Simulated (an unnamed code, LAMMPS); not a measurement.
## A frame of liquid 53SiO2-47Li2O (mol %) from 2000 K, run at 300 K (102 atoms): a short ab initio trajectory

Aim: follow a frame of liquid 53SiO2-47Li2O (mol %) from 2000 K, run at 300 K (102 atoms) for a short time with forces from DFT, then look at structure and electrons in the last frame.

Program: the unnamed code. Level of theory: Kohn-Sham DFT, PBE, PAW (set soft_2), plane waves. Results are calculated unless marked as measured.

Report form: the programs' logs are mostly left out.

## Step 1: Set-up

The cell holds 102 atoms: 18 Si, 32 Li and 52 O. Cell: a = 10.361 Å, b = 10.361 Å, c = 10.361 Å, α = 90.0°, β = 90.0°, γ = 90.0°. 102 atoms (18 Si, 32 Li, 52 O) placed at random at 2.33 g/cm³, melted at 4000 K for 10 ps at fixed volume with the Morse and Coulomb pair potential with partial charges (Pedone, Malavasi, Menziani, Cormack and Segre, J. Phys. Chem. B 110, 11780 (2006)). Snapshot at the end of a hold of 10 ps at 2000 K and fixed volume.

What the set-up can't give: The starting topology of bonds comes from the classical model. The cell was made at 2000 K but the dynamics is set to 300 K: the trajectory isn't one at 2000 K. Sampling is at Γ alone, for a cell whose shortest periodic width is 10 Å.

## Step 2: How the cell was made

A classical potential supplies the starting structure, since it reaches far longer times than DFT.

This step: classical MD, Morse and Coulomb pair potential with partial charges (Pedone, Malavasi, Menziani, Cormack and Segre, J. Phys. Chem. B 110, 11780 (2006)) (LAMMPS 22 Jul 2025 - Update 4).

File in.lmp:

```
# melt-quench of Si18Li32O52
units metal
atom_style charge
boundary p p p
region box block 0 10.3615 0 10.3615 0 10.3615
create_box 3 box
mass 1 28.0850   # Si
mass 2 6.9400   # Li
mass 3 15.9990   # O
create_atoms 1 random 18 838140 NULL overlap 1.5 maxtry 2000
create_atoms 2 random 32 838147 NULL overlap 1.5 maxtry 2000
create_atoms 3 random 52 838154 NULL overlap 1.5 maxtry 2000
pair_style hybrid/overlay pedone 5.5 coul/long 8.0
pair_coeff * * coul/long
pair_coeff 1 3 pedone 0.340554 2.006700 2.100000 1   # Si-O
pair_coeff 2 3 pedone 0.001114 3.429506 2.681360 1   # Li-O
pair_coeff 3 3 pedone 0.042395 1.379316 3.618701 22   # O-O
set type 1 charge 2.4
set type 2 charge 0.6
set type 3 charge -1.2
kspace_style pppm 1.0e-4
neigh_modify delay 0 every 1 check yes
thermo_style custom step time temp pe press density
thermo_modify norm yes
timestep 0.002
thermo 100
min_style cg
minimize 1e-4 1e-4 200 2000
reset_timestep 0
velocity all create 4000 838141 mom yes dist gaussian
fix lim all nve/limit 0.05
fix lan all langevin 4000 4000 0.2 838142 zero yes
thermo 500
run 1000 post no
# [... 10 lines left out ...]
compute msd all msd com yes
thermo 1250
fix md all nvt temp 2000 2000 0.2
run 5000 post no
print "== T2000: mean square displacement over the hold $(c_msd[4]:%.2f) A^2"
unfix md
uncompute msd
write_dump all custom T2000.dump id type xs ys zs modify sort id
```

On the command line:

```
$ lmp -in in.lmp -log none -nocite
```

## Step 3: Dynamics started at 300 K

A Nosé–Hoover thermostat steers the temperature while disturbing the dynamics little. The time step is 1.0 fs.

File input.yaml:

```yaml
crystal:
  lattice:
    - [10.3615, 0.0, 0.0]
    - [0.0, 10.3615, 0.0]
    - [0.0, 0.0, 10.3615]
  atoms:
    - { symbol: Si, position: [0.56148, 0.05315, 0.60843] }
    - { symbol: Si, position: [0.40161, 0.82151, 0.60618] }
    - { symbol: Si, position: [0.86312, 0.21544, 0.31651] }
    - { symbol: Si, position: [0.00406, 0.72722, 0.14643] }
    - { symbol: Si, position: [0.11114, 0.55262, 0.77545] }
    - { symbol: Si, position: [0.95073, 0.4288, 0.95588] }
    - { symbol: Si, position: [0.59857, 0.30571, 0.20039] }
    - { symbol: Si, position: [0.20316, 0.01324, 0.98066] }
    - { symbol: Si, position: [0.2897, 0.58906, 0.46481] }
    - { symbol: Si, position: [0.55279, 0.84043, 0.19972] }
    - { symbol: Si, position: [0.04024, 0.99587, 0.21899] }
    - { symbol: Si, position: [0.27672, 0.61449, 0.15171] }
    - { symbol: Si, position: [0.25452, 0.33653, 0.64314] }
    - { symbol: Si, position: [0.85994, 0.02061, 0.54681] }
    - { symbol: Si, position: [0.9576, 0.10763, 0.83392] }
    - { symbol: Si, position: [0.70601, 0.47157, 0.81717] }
    - { symbol: Si, position: [0.69517, 0.56455, 0.54016] }
    - { symbol: Si, position: [0.89676, 0.82438, 0.88825] }
    - { symbol: Li, position: [0.09293, 0.81006, 0.4737] }
    - { symbol: Li, position: [0.31849, 0.21472, 0.41581] }
    - { symbol: Li, position: [0.3864, 0.47352, 0.87886] }
    - { symbol: Li, position: [0.70768, 0.97444, 0.09593] }
    - { symbol: Li, position: [0.79333, 0.45433, 0.19528] }
    - { symbol: Li, position: [0.30016, 0.93844, 0.42093] }
    - { symbol: Li, position: [0.38691, 0.07312, 0.22246] }
    - { symbol: Li, position: [0.57381, 0.32909, 0.53005] }
    - { symbol: Li, position: [0.74067, 0.59664, 0.27711] }
    - { symbol: Li, position: [0.61924, 0.11271, 0.35982] }
    - { symbol: Li, position: [0.11029, 0.11518, 0.47216] }
    - { symbol: Li, position: [0.53354, 0.07347, 0.00978] }
    - { symbol: Li, position: [0.32298, 0.29446, 0.1265] }
    - { symbol: Li, position: [0.77779, 0.79545, 0.35062] }
    - { symbol: Li, position: [0.10686, 0.80922, 0.71827] }
    - { symbol: Li, position: [0.41929, 0.96138, 0.92406] }
    - { symbol: Li, position: [0.83497, 0.31316, 0.67908] }
    - { symbol: Li, position: [0.99833, 0.67856, 0.41326] }
    - { symbol: Li, position: [0.66501, 0.86506, 0.71265] }
    - { symbol: Li, position: [0.85166, 0.70849, 0.62011] }
    - { symbol: Li, position: [0.51397, 0.25362, 0.83365] }
    - { symbol: Li, position: [0.70172, 0.14503, 0.81887] }
    - { symbol: Li, position: [0.88023, 0.18175, 0.07429] }
    - { symbol: Li, position: [0.34589, 0.72624, 0.85421] }
    - { symbol: Li, position: [0.60654, 0.6302, 0.0736] }
    - { symbol: Li, position: [0.92126, 0.44751, 0.51048] }
    - { symbol: Li, position: [0.50702, 0.55798, 0.29888] }
    - { symbol: Li, position: [0.31715, 0.02444, 0.68189] }
    - { symbol: Li, position: [0.62029, 0.69494, 0.77076] }
    - { symbol: Li, position: [0.51102, 0.7161, 0.91973] }
    - { symbol: Li, position: [0.42784, 0.53818, 0.71221] }
    - { symbol: Li, position: [0.07696, 0.41145, 0.23202] }
    - { symbol: O, position: [0.63051, 0.7226, 0.22073] }
    - { symbol: O, position: [0.75278, 0.77152, 0.86739] }
    - { symbol: O, position: [0.59424, 0.4518, 0.178] }
    - { symbol: O, position: [0.93544, 0.1003, 0.66049] }
    - { symbol: O, position: [0.25463, 0.17986, 0.60848] }
    - { symbol: O, position: [0.95085, 0.12086, 0.22107] }
    - { symbol: O, position: [0.25694, 0.89426, 0.87337] }
    - { symbol: O, position: [0.11707, 0.40835, 0.69744] }
    - { symbol: O, position: [0.47967, 0.24823, 0.28174] }
    - { symbol: O, position: [0.47254, 0.79213, 0.73973] }
    - { symbol: O, position: [0.56212, 0.52389, 0.85591] }
    - { symbol: O, position: [0.96094, 0.34788, 0.36306] }
    - { symbol: O, position: [0.81986, 0.59048, 0.44896] }
    - { symbol: O, position: [0.97269, 0.89294, 0.79689] }
    - { symbol: O, position: [0.6498, 0.94739, 0.27792] }
    - { symbol: O, position: [0.94784, 0.35466, 0.08819] }
    - { symbol: O, position: [0.09704, 0.09466, 0.87993] }
    - { symbol: O, position: [0.92725, 0.90589, 0.49157] }
    - { symbol: O, position: [0.55033, 0.86756, 0.04286] }
    - { symbol: O, position: [0.67508, 0.71237, 0.59587] }
    - { symbol: O, position: [0.95921, 0.76469, 0.00509] }
    - { symbol: O, position: [0.59591, 0.23202, 0.0714] }
    - { symbol: O, position: [0.06448, 0.51974, 0.92994] }
    - { symbol: O, position: [0.58295, 0.48857, 0.48437] }
    - { symbol: O, position: [0.20818, 0.48225, 0.1422] }
    - { symbol: O, position: [0.52938, 0.06815, 0.75784] }
    - { symbol: O, position: [0.83489, 0.12762, 0.43601] }
    - { symbol: O, position: [0.80179, 0.49162, 0.92856] }
    [... 18 atom lines left out ...]
    - { symbol: O, position: [0.36702, 0.35153, 0.7507] }
    - { symbol: O, position: [0.17584, 0.02058, 0.31552] }
    - { symbol: O, position: [0.95192, 0.85476, 0.24301] }
    - { symbol: O, position: [0.29099, 0.43642, 0.52049] }
    - { symbol: O, position: [0.35686, 0.64729, 0.02406] }
    - { symbol: O, position: [0.33498, 0.58195, 0.3021] }
kpoints:
  mp_grid: { grid: [1, 1, 1] }
hamiltonian:
  xc: pbe
scf:
  occupations: { method: fixed }
output:
  forces: true
md:
  timestep: 1.0
  n_steps: 200
  ensemble: nvt_nose_hoover
  temperature: 300
  initial_velocities: maxwell_boltzmann
  seed: 6838
```

On the command line:

```
$ dft run input.yaml --threads 4 --pin off --max-ram 8192MiB --backend cpu --events-out ev --progress --plain --runs-dir out
```

Wall time 22 min (4 threads of Arm Neoverse V1, shared host); peak memory 1.3 GiB; 86 min of CPU time.

The program notes that it switched symmetry off.

Rows from the run:

```csv
time (fs),T (K),potential (meV/atom),conserved (meV/atom)
0.0,300,0.0,0.00
13.0,1235,-122.7,-0.42
27.0,1231,-139.3,-0.40
40.0,1032,-128.7,-0.33
53.0,1092,-151.1,-0.36
67.0,992,-156.6,-0.40
80.0,985,-172.2,-0.45
93.0,986,-189.3,-0.46
107.0,893,-196.2,-0.48
120.0,781,-196.5,-0.50
133.0,757,-206.8,-0.53
147.0,664,-207.1,-0.52
160.0,635,-214.2,-0.52
173.0,653,-227.3,-0.57
187.0,610,-232.5,-0.58
200.0,557,-234.8,-0.58
```

Mean square displacement from the first frame to the last: Si 0.27 Å², Li 1.3 Å², O 0.45 Å².

Table of mean square displacement by time lag:

```csv
time lag (fs),Li (Å²),O (Å²),Si (Å²)
1.0,3.2e-4,1.3e-4,8.2e-5
5.0,0.00785,0.00325,0.00202
9.0,0.0249,0.0101,0.00620
13.0,0.0501,0.0196,0.0119
17.0,0.0813,0.0307,0.0182
21.0,0.116,0.0424,0.0244
25.0,0.153,0.0542,0.0304
29.0,0.189,0.0659,0.0361
34.0,0.233,0.0807,0.0434
38.0,0.265,0.0926,0.0495
42.0,0.294,0.105,0.0559
46.0,0.320,0.116,0.0624
50.0,0.344,0.127,0.0688
54.0,0.364,0.138,0.0749
58.0,0.383,0.147,0.0808
62.0,0.400,0.157,0.0866
67.0,0.420,0.168,0.0936
71.0,0.435,0.179,0.0993
75.0,0.450,0.189,0.105
79.0,0.466,0.201,0.111
83.0,0.483,0.213,0.116
87.0,0.501,0.225,0.122
91.0,0.519,0.237,0.127
95.0,0.539,0.249,0.133
100.0,0.565,0.264,0.140
```

Over the second half of 200 fs the temperature averages 708 K, falling from about 855 to 599 K (means over the first and last quarter of that half). The conserved energy stays within 0.61 meV/atom, peak to peak. From first frame to last Li has the largest mean square displacement, 1.3 Å² at the end; the farthest move is 2.40 Å. The mean temperature of 708 K lies well off the 300 K of the input, so the thermostat hasn't yet brought the run to equilibrium. The count of bonds goes from 189 in the first frame to 195 in the last, by one set of cutoffs: 31 pairs passed out of them and 37 came within. The run spans 0.20 ps, too short for its means to be equilibrium values.

## Step 4: Distances and neighbours late in the run

The g(r) is a mean over the second half; what follows it is taken at the last frame.

Density 2.33 g/cm³, 10.91 Å³ an atom.

Mean of 14 frames. Pair distribution functions g(r), in bins of 0.2 Å:

```
r (Å)  total   O-O  O-Li  O-Si  Li-Li  Li-Si  Si-Si
 1.50   0.44  0.00  0.00  2.44   0.00   0.00   0.00
 1.70   2.08  0.00  0.95  9.88   0.00   0.00   0.00
 1.90   1.12  0.00  3.35  0.26   0.03   0.00   0.00
 2.10   0.66  0.00  1.96  0.02   0.27   0.00   0.00
 2.30   0.42  0.08  0.96  0.00   0.83   0.09   0.00
 2.50   0.80  1.45  0.67  0.00   0.99   0.95   0.00
 2.70   1.33  3.00  0.61  0.02   1.42   1.96   0.08
 2.90   1.06  1.42  0.58  0.09   1.79   2.48   1.34
 3.10   1.12  1.27  0.63  0.33   1.66   2.42   3.16
 3.30   1.02  1.03  0.86  0.61   1.41   1.71   1.35
 3.50   0.98  0.96  1.08  1.07   0.87   0.98   0.03
 3.70   1.00  0.88  1.08  1.50   0.77   0.68   0.06
 3.90   0.97  0.73  1.21  1.46   0.65   0.51   0.51
 4.10   1.01  0.59  1.25  1.68   0.74   0.58   0.52
 4.30   1.01  0.61  1.23  1.66   0.58   0.66   0.86
 4.50   1.01  0.75  1.16  1.24   0.71   0.83   2.01
 4.70   0.99  1.04  1.06  0.84   0.89   0.99   1.21
 4.90   1.00  1.26  0.93  0.73   0.88   1.09   1.33
 5.10   1.04  1.41  0.82  0.63   1.37   1.19   0.97
```

Bonds by pair of elements; cutoffs follow the first minimum of g(r), held within bounds set by covalent radii, and pairs that aren't listed don't count as bonded:

| pair A-B | cutoff (Å) | bonds | mean length (Å) | spread (Å) | shortest (Å) | B about A | A about B |
| --- | --- | --- | --- | --- | --- | --- | --- |
| O-Li | 2.58 | 122 | 2.06 | 0.226 | 1.69 | 2.35 | 3.81 |
| O-Si | 2.16 | 73 | 1.65 | 0.06 | 1.52 | 1.40 | 4.06 |

How many atoms have how many bonded neighbours:

```
element  mean  2   3   4  5  6
     Li  3.81  0  13  12  7  0
      O  3.75  4  16  22  9  1
     Si  4.06  0   0  17  1  0
```

Bond angles, per cent of each kind in bins of 5°:

```csv
angle (°),O-Li-O,Li-O-Si,Li-O-Li,O-Si-O,Si-O-Si
50–55,0.0,0.0,0.8,0.0,0.0
55–60,0.0,0.0,1.6,0.0,0.0
60–65,0.0,0.0,1.6,0.0,0.0
65–70,2.8,0.7,4.0,0.0,0.0
70–75,5.5,0.7,4.8,0.0,0.0
75–80,5.0,3.5,12.9,0.0,0.0
80–85,2.8,3.5,8.9,0.9,0.0
85–90,3.9,7.6,5.7,2.7,0.0
90–95,7.2,6.9,11.3,2.7,0.0
95–100,8.3,9.0,9.7,8.0,0.0
100–105,11.0,10.4,4.8,16.1,0.0
105–110,11.6,7.6,5.7,26.8,0.0
110–115,8.8,11.1,4.0,21.4,4.8
115–120,5.0,9.0,5.7,12.5,0.0
120–125,8.3,4.9,4.0,6.2,19.0
125–130,5.5,6.9,3.2,0.9,9.5
130–135,1.7,4.9,1.6,0.9,9.5
135–140,2.8,4.9,3.2,0.0,33.3
140–145,1.1,2.1,3.2,0.0,0.0
145–150,3.9,2.1,0.8,0.0,4.8
150–155,1.7,0.7,0.8,0.0,4.8
155–160,1.7,1.4,0.0,0.0,0.0
160–165,0.0,0.7,1.6,0.0,14.3
165–170,1.1,1.4,0.0,0.9,0.0
170–175,0.6,0.0,0.0,0.0,0.0
```

Bond angles (no mean is given where the spread exceeds 20°):

| angle | count | mean (°) | spread (°) |
| --- | --- | --- | --- |
| O-Li-O | 181 | - | - |
| Li-O-Si | 144 | - | - |
| Li-O-Li | 124 | - | - |
| O-Si-O | 112 | 109 | 10.4 |
| Si-O-Si | 21 | 137 | 14 |

Oxygen atoms by the number of network formers (Si, P, Ge, B, Al, As, Ga) bound to them:

```
network formers bound to O  O atoms  per cent
                         0        0         0
                         1       31      59.6
                         2       21      40.4
```

Network units: each former by its oxygen neighbours and how many of them bridge to another former:

| former | O neighbours | bridging O | atoms |
| --- | --- | --- | --- |
| Si | 4 | 0 | 1 |
| Si | 4 | 1 | 2 |
| Si | 4 | 2 | 6 |
| Si | 4 | 3 | 8 |
| Si | 5 | 4 | 1 |

Bond length by coordination (bonds to H left out):

| element | coordination | atoms | mean bond length (Å) |
| --- | --- | --- | --- |
| Li | 3 | 13 | 1.98 |
| Li | 4 | 12 | 2.06 |
| Li | 5 | 7 | 2.15 |
| O | 2 | 4 | 1.64 |
| O | 3 | 16 | 1.82 |
| O | 4 | 22 | 1.89 |
| O | 5 | 9 | 2.04 |
| O | 6 | 1 | 2.17 |
| Si | 4 | 17 | 1.65 |
| Si | 5 | 1 | 1.73 |

Rings of the network by King's shortest-path rule, up to 12 atoms, one path for each pair of neighbours; H, halogens, alkali and alkaline-earth atoms are left out, and the last column divides by all other atoms, bonded or not:

```csv
ring size (atoms),rings,per network atom
10,1,0.014
```

First main peaks of g(r), for some of the pairs, lie near 2.7 Å (O-O), 1.9 Å (O-Li), 1.6 Å (O-Si), 2.9 Å (Li-Si) and 3.1 Å (Si-Si). With the cutoffs above, 41 % of Li atoms have 3, 42 % of O atoms have 4 and 94 % of Si atoms have 4 bonded neighbours. 40 % of the oxygens bridge two formers (Si) and 60 % are non-bridging. The commonest Si unit has 4 oxygens, 3 of them shared with other formers (8 of 18 atoms). All rings counted have 10 atoms.

[end of part 1 of 2]

[Logs are printed without paths, hosts, clocks, repeated set-up lines and the standing remarks that a program may print on its own settings, such as how far it seeks lower states.]

[Hosts, paths, dates, database ids (printed as entryN), source tags and the programs' standing remarks are cut or masked in the printed files.]
